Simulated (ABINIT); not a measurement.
## ZrO2 (Fm-3m): refractive index against wavelength

The refractive index of ZrO2 (Fm-3m) below the direct gap (3.93 eV on the mesh) is read from one computed spectrum, n = √(Re ε).

Cell: a, b, c = 3.585, 3.585, 3.585 Å (primitive vectors), 3 atoms.

Method: ABINIT 10.8.3, PBE, independent particles, k-mesh 11×11×11, Lorentzian half width 0.05 eV.

Launch of the response step: `optic optic.abi`. The run took 31 s, its band step included, on 4 threads of AMD EPYC 9R45 96-Core Processor (Zen 5), with other jobs on the host.

```
wavelength (nm)  photon energy E (eV)       n
           1310                 0.946  2.4215
           1064                 1.165  2.4308
            850                 1.459  2.4467
            700                 1.771  2.4686
            633                 1.959  2.4847
            532                 2.331  2.5241
            450                 2.755       ?
```

In the single-oscillator model n² − 1 = E₀E_d/(E₀² − E²), so 1/(n² − 1) = E₀/E_d − E²/(E₀E_d) is linear in E².

Working, on the rows shown:

| x = E² (eV²) | y = 1/(n² − 1) |
| --- | --- |
| 0.895757 | 0.205606 |
| 1.35784 | 0.203716 |
| 2.12762 | 0.200548 |
| 3.13716 | 0.19631 |
| 3.83641 | 0.193284 |
| 5.43137 | 0.186182 |

Means: x̄ = 2.7977, ȳ = 0.19761. Σ(x − x̄)(y − ȳ) = -0.061, Σ(x − x̄)² = 14.27. Slope = -0.061 / 14.27 = -0.004275; intercept = ȳ − slope · x̄ = 0.20957. Turned back into n, the line misses the rows shown by at most 0.00095.

Question: What does the fit predict for the withheld row, and how well does it do?

Answer: At x = 7.5912 the line gives y = 0.17712, that is 2.5780. The run gave 2.5855, so the extrapolation is off by 0.0075, 5 % of the range in the table.

Refitted with all rows, the slope is -0.004421 and the intercept 0.2099. These give E₀ = √(intercept/−slope) = 6.89 eV and E_d = E₀/intercept = 32.8 eV; E₀ is 1.8 times the direct gap. The electronic limit at long wavelengths, without lattice vibrations, is n = √(1 + 1/intercept) = 2.401. The cell comes from an older database entry, whose edges can be off by a per cent or so. Excitons are left out and so are local fields; PBE gaps are as a rule too small. The values come from a sum over the points of one k-mesh and carry its error, which grows as the direct gap shrinks. Spin-orbit coupling is left out.

[Logs are printed without paths, hosts, clocks, repeated set-up lines and the standing remarks that a program may print on its own settings, such as how far it seeks lower states.]
